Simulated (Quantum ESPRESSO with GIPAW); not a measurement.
# CH4N2O: NMR parameters from first principles

Aim: the magnetic shielding of every site in CH4N2O.

Main program and level: Quantum ESPRESSO with GIPAW 8.0dev (patched build); DFT, PBEsol, plane-wave PAW (pslibrary 1.0.0 recipes), scalar-relativistic, GIPAW; a patched development version of the program.

**1. Set-up**

The structure is tetragonal, space group P-42_1m (No. 113). The conventional cell has a = 5.578 Å, b = 5.578 Å, c = 4.686 Å, α = 90.00°, β = 90.00°, γ = 90.00°. Nearest to O lie 1 C at 1.28 Å. Nearest to N lie 2 H at 1.03 Å and 1 C at 1.35 Å. Nearest to C lie 1 O at 1.28 Å and 2 N at 1.35 Å. Nearest to H lie 1 N at 1.03 Å. H has 1 N at 1.03 Å nearest. Farther neighbours and most contacts between anions are not listed.

The cell is an entry of the Crystallography Open Database.

This structure had its atoms relaxed beforehand (DFT, PBEsol, plane-wave PAW (pslibrary 1.0.0 recipes), Quantum ESPRESSO with GIPAW), starting from the database entry, since shieldings follow bond lengths closely.

**2. Self-consistent run**

GIPAW is a response on top of the ground state, so the wavefunctions come first. Their errors pass straight into the induced current, hence the tight threshold. No empty states are asked for: the response is solved without them. The mesh has a spacing of 0.45 Å⁻¹ at most. The PAW files were made with ld1.x from the pslibrary 1.0.0 recipes, with GIPAW reconstruction switched on.

scf.in reads:

```
&control
  calculation = 'scf'
  prefix = 'x'
  outdir = './tmp/'
  pseudo_dir = './'
/
&system
  ibrav = 0
  nat = 16
  ntyp = 4
  ecutwfc = 55
  ecutrho = 340
  nbnd = 24
/
&electrons
  conv_thr = 1.0d-10
  mixing_beta = 0.7
  electron_maxstep = 100
/
ATOMIC_SPECIES
  O 15.999 O.pbesol-n-kjpaw_psl.1.0.0-gipaw.UPF
  N 14.007 N.pbesol-n-kjpaw_psl.1.0.0-gipaw.UPF
  C 12.011 C.pbesol-n-kjpaw_psl.1.0.0-gipaw.UPF
  H 1.008 H.pbesol-kjpaw_psl.1.0.0-gipaw.UPF
CELL_PARAMETERS angstrom
  5.57800000 0.00000000 0.00000000
  0.00000000 5.57800000 0.00000000
  0.00000000 0.00000000 4.68600000
ATOMIC_POSITIONS crystal
  O 0.50000000 0.00000000 0.39598093
  O 0.00000000 0.50000000 0.60401907
  N 0.35456456 0.14543544 0.81886331
  N 0.85456456 0.35456456 0.18113669
  N 0.64543544 0.85456456 0.81886331
  N 0.14543544 0.64543544 0.18113669
  C 0.50000000 0.00000000 0.66834962
  C 0.00000000 0.50000000 0.33165038
  H 0.35857497 0.14142503 0.03776917
  H 0.85857497 0.35857497 0.96223083
  H 0.64142503 0.85857497 0.03776917
  H 0.14142503 0.64142503 0.96223083
  H 0.23933837 0.26066163 0.71667086
  H 0.73933837 0.23933837 0.28332914
  H 0.76066163 0.73933837 0.71667086
  H 0.26066163 0.76066163 0.28332914
K_POINTS automatic
  3 3 3 1 1 1
```

Started as:

```sh
$ mpirun -np 4 pw.x -nk 4 -in scf.in > scf.out
```

The log of the run:

```text
[...]
as large as its charge; the limit is 4.5
     Functions over the limit replaced by smooth ones with the moment of the charge, as mend_augmentation asks: 2
     This moves results (see INPUT_PW). Waves and levels in the save fit builds from 8.0dev_s219 on
     using ibrav=0 with symmetry is DISCOURAGED, use correct ibrav instead

     bravais-lattice index     =            0
     lattice parameter (alat)  =      10.5409  a.u.
     unit-cell volume          =     983.9112 (a.u.)^3
     number of atoms/cell      =           16
     number of atomic types    =            4
     number of electrons       =        48.00
     number of Kohn-Sham states=           24
     kinetic-energy cutoff     =      55.0000  Ry
     charge density cutoff     =     340.0000  Ry
     scf convergence threshold =      1.0E-10
     mixing beta               =       0.7000
     number of iterations used =            8  plain     mixing
     Exchange-correlation= SLA-PW-PSX-PSC
                           (   1   4  10   8   0   0   0)
[...]
O                 6.00    15.99900     O ( 1.00)
     N                 5.00    14.00700     N ( 1.00)
     C                 4.00    12.01100     C ( 1.00)
     H                 1.00     1.00800     H ( 1.00)

      8 Sym. Ops. (no inversion) found ( 4 have fractional translation)
[...]
number of k points=     6
[...]
Dense  grid:   104119 G-vectors     FFT dimensions: (  64,  64,  54)

     Smooth grid:    54245 G-vectors     FFT dimensions: (  50,  50,  45)

     Check: negative core charge=   -0.000007

     Initial potential from superposition of free atoms

     starting charge      47.9998, renormalised to      48.0000
     Starting wfcs are   40 randomized atomic wfcs

     Self-consistent Calculation

     iteration #  1     ecut=    55.00 Ry     beta= 0.70
     Davidson diagonalization with overlap
     ethr =  1.00E-02,  avg # of iterations =  2.0

     total energy              =    -238.47577161 Ry
     estimated scf accuracy    <       1.99637156 Ry

     iteration #  2     ecut=    55.00 Ry     beta= 0.70
     Davidson diagonalization with overlap
     ethr =  4.16E-03,  avg # of iterations =  3.7

     total energy              =    -239.18144845 Ry
     estimated scf accuracy    <       0.60992691 Ry

     iteration #  3     ecut=    55.00 Ry     beta= 0.70
     Davidson diagonalization with overlap
     ethr =  1.27E-03,  avg # of iterations =  4.3

     total energy              =    -239.32661356 Ry
     estimated scf accuracy    <       0.14142272 Ry

[...]
total energy              =    -239.35531727 Ry
[...]
iteration # 24     ecut=    55.00 Ry     beta= 0.70
     Davidson diagonalization with overlap
     ethr =  2.42E-12,  avg # of iterations =  3.2

     total energy              =    -239.35531727 Ry
     estimated scf accuracy    <          2.2E-10 Ry

     iteration # 25     ecut=    55.00 Ry     beta= 0.70
     Davidson diagonalization with overlap
     ethr =  4.50E-13,  avg # of iterations =  5.3

     End of self-consistent calculation
     [one-electron energies left out]

!    total energy              =    -239.35531727 Ry
     total all-electron energy =      -897.895004 Ry
     estimated scf accuracy    <          7.0E-11 Ry

     The total energy is the sum of the following terms:
     one-electron contribution =    -126.90388681 Ry
     hartree contribution      =      81.69887292 Ry
     xc contribution           =     -52.31373688 Ry
     ewald contribution        =     -81.23076669 Ry
     one-center paw contrib.   =     -60.60579982 Ry

     convergence has been achieved in  25 iterations
[...]
JOB DONE.
```

Elapsed: 28 s, on 4 MPI ranks of Arm Neoverse V1, shared host; peak memory 0.54 GiB; 1.9 min of CPU time.

It converged in 25 cycles to an estimated accuracy of 7e-11 Ry, on 6 irreducible k-points.

**3. GIPAW: job nmr**

A uniform field breaks periodicity, so gipaw.x applies it as a wave of small q and takes the limit. It solves for the first-order states, builds the induced current and gets the field at each nucleus by Biot–Savart; the PAW spheres add what the smooth waves miss near the nuclei. pawproj makes the reconstruction use the PAW data sets' own projectors.

nmr.in reads:

```
&inputgipaw
  job = 'nmr'
  prefix = 'x'
  tmp_dir = './tmp/'
  restart_mode = 'from_scratch'
  verbosity = 'low'
  q_gipaw = 0.01
  spline_ps = .true.
  conv_threshold = 1.0d-11
  use_nmr_macroscopic_shape = .false.
  pawproj(1) = .true.
  pawproj(2) = .true.
  pawproj(3) = .true.
  pawproj(4) = .true.
/
```

Started as:

```sh
$ mpirun -np 4 gipaw.x -in nmr.in > nmr.out
```

The log of the run:

```text
[banner, memory and clock lines left out]
[a note of our patched build left out]

     Parallelizing q-star over 1 images

     IMPORTANT: XC functional enforced from input :
     Exchange-correlation= PBESOL
                           (   1   4  10   8   0   0   0)
     Any further DFT definition will be discarded
     Please, verify this is what you really want

     In N.pbesol-n-kjpaw_psl.1.0.0-gipaw.UPF the largest augmentation function (projectors 1 and 4, L = 1) is 9.4 times
     as large as its charge; the limit is 4.5
     Functions over the limit replaced by smooth ones with the moment of the charge, as in the saved run: 2

     Check: negative core charge=   -0.000007
[...]
projs nearly linearly dependent: l=0  n1,n2= 1, 2  s=  0.99970544
[...]
alpha_pv=     40.5460 eV

     spline_ps is .false., expect some extrapolation errors

     q-space interpolation up to    66.00 Rydberg

     GIPAW job: nmr
     NMR macroscopic correction: no
[...]
Computing the magnetic susceptibility     isolve=0    ethr=  0.1000E-10
     Starting from scratch
     k-point #    1 of     6      pool #  1    cpu time:       0.8
[...]
End of magnetic susceptibility calculation

     f-sum rule (1st term):
           -45.9837          0.0000          0.0000
             0.0000        -45.9837          0.0000
             0.0000          0.0000        -46.0836

     f-sum rule (2nd term):
            -0.8566          0.0000          0.0000
             0.0000         -0.8566          0.0000
             0.0000          0.0000         -0.7465

     f-sum rule (should be   -46.8387):
           -46.8403          0.0000          0.0000
             0.0000        -46.8403          0.0000
             0.0000          0.0000        -46.8301

[... susceptibilities left out ...]
     Contributions to the NMR chemical shifts: -------------------------------

     Macroscopic shape contribution in ppm:                    0.00
             0.0000          0.0000          0.0000
             0.0000          0.0000          0.0000
             0.0000          0.0000          0.0000

     Core contribution in ppm:

     Atom  1  O   pos: (  0.500000  0.000000  0.332658)  core sigma:         270.50
     Atom  2  O   pos: (  0.000000  0.500000  0.507428)  core sigma:         270.50
     Atom  3  N   pos: (  0.354565  0.145435  0.687916)  core sigma:         235.22
     Atom  4  N   pos: (  0.854565  0.354565  0.152170)  core sigma:         235.22
     Atom  5  N   pos: (  0.645435  0.854565  0.687916)  core sigma:         235.22
     Atom  6  N   pos: (  0.145435  0.645435  0.152170)  core sigma:         235.22
     Atom  7  C   pos: (  0.500000  0.000000  0.561471)  core sigma:         199.99
     Atom  8  C   pos: (  0.000000  0.500000  0.278615)  core sigma:         199.99
     Atom  9  H   pos: (  0.358575  0.141425  0.031729)  core sigma:           0.00
     Atom 10  H   pos: (  0.858575  0.358575  0.808357)  core sigma:           0.00
     Atom 11  H   pos: (  0.641425  0.858575  0.031729)  core sigma:           0.00
     Atom 12  H   pos: (  0.141425  0.641425  0.808357)  core sigma:           0.00
     Atom 13  H   pos: (  0.239338  0.260662  0.602065)  core sigma:           0.00
     Atom 14  H   pos: (  0.739338  0.239338  0.238021)  core sigma:           0.00
     Atom 15  H   pos: (  0.760662  0.739338  0.602065)  core sigma:           0.00
     Atom 16  H   pos: (  0.260662  0.760662  0.238021)  core sigma:           0.00

     Bare contribution in ppm:

     Atom  1  O   pos: (  0.500000  0.000000  0.332658)  bare sigma:          18.05
[...]
Atom  2  O   pos: (  0.000000  0.500000  0.507428)  bare sigma:          18.05
[...]
Atom  3  N   pos: (  0.354565  0.145435  0.687916)  bare sigma:          14.45
[...]
Atom  4  N   pos: (  0.854565  0.354565  0.152170)  bare sigma:          14.45
[...]
Atom  5  N   pos: (  0.645435  0.854565  0.687916)  bare sigma:          14.45
[...]
Atom  6  N   pos: (  0.145435  0.645435  0.152170)  bare sigma:          14.45
[...]
Atom  7  C   pos: (  0.500000  0.000000  0.561471)  bare sigma:         -76.96
[...]
Atom  8  C   pos: (  0.000000  0.500000  0.278615)  bare sigma:         -76.96
[...]
Atom  9  H   pos: (  0.358575  0.141425  0.031729)  bare sigma:          15.84
[...]
Atom 10  H   pos: (  0.858575  0.358575  0.808357)  bare sigma:          15.84
[...]
Atom 11  H   pos: (  0.641425  0.858575  0.031729)  bare sigma:          15.84
[...]
Atom 12  H   pos: (  0.141425  0.641425  0.808357)  bare sigma:          15.84
[...]
Atom 13  H   pos: (  0.239338  0.260662  0.602065)  bare sigma:          16.16
[...]
Atom 14  H   pos: (  0.739338  0.239338  0.238021)  bare sigma:          16.16
[...]
Atom 15  H   pos: (  0.760662  0.739338  0.602065)  bare sigma:          16.16
[...]
Atom 16  H   pos: (  0.260662  0.760662  0.238021)  bare sigma:          16.16
[...]
Atom  3  N   pos: (  0.354565  0.145435  0.687916)  para_oo sigma:          -0.94
[...]
Atom  4  N   pos: (  0.854565  0.354565  0.152170)  para_oo sigma:          -0.94
[...]
Atom  5  N   pos: (  0.645435  0.854565  0.687916)  para_oo sigma:          -0.94
[...]
Atom  6  N   pos: (  0.145435  0.645435  0.152170)  para_oo sigma:          -0.94
[...]
Atom  7  C   pos: (  0.500000  0.000000  0.561471)  para_oo sigma:          -0.83
[...]
Atom  8  C   pos: (  0.000000  0.500000  0.278615)  para_oo sigma:          -0.83
[...]
Atom  9  H   pos: (  0.358575  0.141425  0.031729)  para_oo sigma:           0.00
[...]
Atom 10  H   pos: (  0.858575  0.358575  0.808357)  para_oo sigma:           0.00
[...]
Atom 11  H   pos: (  0.641425  0.858575  0.031729)  para_oo sigma:           0.00
[...]
Atom 12  H   pos: (  0.141425  0.641425  0.808357)  para_oo sigma:           0.00
[...]
Atom 13  H   pos: (  0.239338  0.260662  0.602065)  para_oo sigma:           0.00
[...]
Atom 14  H   pos: (  0.739338  0.239338  0.238021)  para_oo sigma:           0.00
[...]
Atom 15  H   pos: (  0.760662  0.739338  0.602065)  para_oo sigma:           0.00
[...]
Atom 16  H   pos: (  0.260662  0.760662  0.238021)  para_oo sigma:           0.00
[...]
Paramagnetic US L_R Q_R contribution in ppm:

     Atom  1  O   pos: (  0.500000  0.000000  0.332658)  para_lq sigma:        -213.54
[...]
Atom  2  O   pos: (  0.000000  0.500000  0.507428)  para_lq sigma:        -213.54
[...]
Atom  3  N   pos: (  0.354565  0.145435  0.687916)  para_lq sigma:         -51.49
[...]
Atom  4  N   pos: (  0.854565  0.354565  0.152170)  para_lq sigma:         -51.49
[...]
Atom  5  N   pos: (  0.645435  0.854565  0.687916)  para_lq sigma:         -51.49
[...]
Atom  6  N   pos: (  0.145435  0.645435  0.152170)  para_lq sigma:         -51.49
[...]
Atom  7  C   pos: (  0.500000  0.000000  0.561471)  para_lq sigma:         -27.28
[...]
Atom  8  C   pos: (  0.000000  0.500000  0.278615)  para_lq sigma:         -27.28
[...]
Atom  9  H   pos: (  0.358575  0.141425  0.031729)  para_lq sigma:           0.00
[...]
Atom 10  H   pos: (  0.858575  0.358575  0.808357)  para_lq sigma:           0.00
[...]
Atom 11  H   pos: (  0.641425  0.858575  0.031729)  para_lq sigma:           0.00
[...]
Atom 12  H   pos: (  0.141425  0.641425  0.808357)  para_lq sigma:           0.00
[...]
Atom 13  H   pos: (  0.239338  0.260662  0.602065)  para_lq sigma:           0.00
[...]
Atom 14  H   pos: (  0.739338  0.239338  0.238021)  para_lq sigma:           0.00
[...]
Atom 15  H   pos: (  0.760662  0.739338  0.602065)  para_lq sigma:           0.00
[...]
Atom 16  H   pos: (  0.260662  0.760662  0.238021)  para_lq sigma:           0.00
[...]
Total NMR chemical shifts in ppm: ---------------------------------------
     (adopting the Simpson convention for anisotropy and asymmetry)-----------

     Atom  1  O   pos: (  0.500000  0.000000  0.332658)  Total sigma:          72.52
           107.5729        132.6083          0.0000
           132.6083        107.5729         -0.0000
             0.0000          0.0000          2.4170

     O       1    anisotropy:    251.49    eta:    0.1637
[...]
Atom  2  O   pos: (  0.000000  0.500000  0.507428)  Total sigma:          72.52
[... its tensor is left out ...]
     Atom  3  N   pos: (  0.354565  0.145435  0.687916)  Total sigma:         138.30
           157.3574        -11.8849        -30.4872
           -11.8849        157.3574         30.4872
           -40.4392         40.4392        100.1984

     N       3    anisotropy:    -96.70    eta:    0.7776
[...]
Atom  4  N   pos: (  0.854565  0.354565  0.152170)  Total sigma:         138.30
[... its tensor is left out ...]
     Atom  5  N   pos: (  0.645435  0.854565  0.687916)  Total sigma:         138.30
[... its tensor is left out ...]
     Atom  6  N   pos: (  0.145435  0.645435  0.152170)  Total sigma:         138.30
[... its tensor is left out ...]
     Atom  7  C   pos: (  0.500000  0.000000  0.561471)  Total sigma:           5.57
            16.6482         62.8521         -0.0000
            62.8521         16.6482          0.0000
            -0.0000          0.0000        -16.5967

     C       7    anisotropy:    110.90    eta:    0.4005
[...]
Atom  8  C   pos: (  0.000000  0.500000  0.278615)  Total sigma:           5.57
[... its tensor is left out ...]
     Atom  9  H   pos: (  0.358575  0.141425  0.031729)  Total sigma:          16.86
            12.4525         -2.9639         -0.7407
            -2.9639         12.4525          0.7407
             0.2995         -0.2995         25.6603

     H       9    anisotropy:     13.22    eta:    0.6714
[...]
Atom 10  H   pos: (  0.858575  0.358575  0.808357)  Total sigma:          16.86
[... its tensor is left out ...]
     Atom 11  H   pos: (  0.641425  0.858575  0.031729)  Total sigma:          16.86
[... its tensor is left out ...]
     Atom 12  H   pos: (  0.141425  0.641425  0.808357)  Total sigma:          16.86
[... its tensor is left out ...]
     Atom 13  H   pos: (  0.239338  0.260662  0.602065)  Total sigma:          17.16
            19.3938         -9.2745          3.7285
            -9.2745         19.3938         -3.7285
             2.9259         -2.9259         12.6990

     H      13    anisotropy:     19.18    eta:    0.1014
[...]
Atom 14  H   pos: (  0.739338  0.239338  0.238021)  Total sigma:          17.16
[... its tensor is left out ...]
     Atom 15  H   pos: (  0.760662  0.739338  0.602065)  Total sigma:          17.16
[... its tensor is left out ...]
     Atom 16  H   pos: (  0.260662  0.760662  0.238021)  Total sigma:          17.16
[... its tensor is left out ...]
```

Run time: 2.4 min. Hardware: 4 MPI ranks; peak memory 0.41 GiB; 9.4 min of CPU time.

(Part 1 of 2 ends here.)

[Banner, clock, file and message-heading lines were taken out of the pw.x and gipaw.x logs.]

[Logs are printed without paths, hosts, clocks, repeated set-up lines and the standing remarks that a program may print on its own settings, such as how far it seeks lower states.]

[Hosts, paths, dates, database ids (printed as entryN), source tags and the programs' standing remarks are cut or masked in the printed files.]

[Where no reference line passes its bar on scatter, no shift is given, so a measured shift of this compound may stand uncompared.]
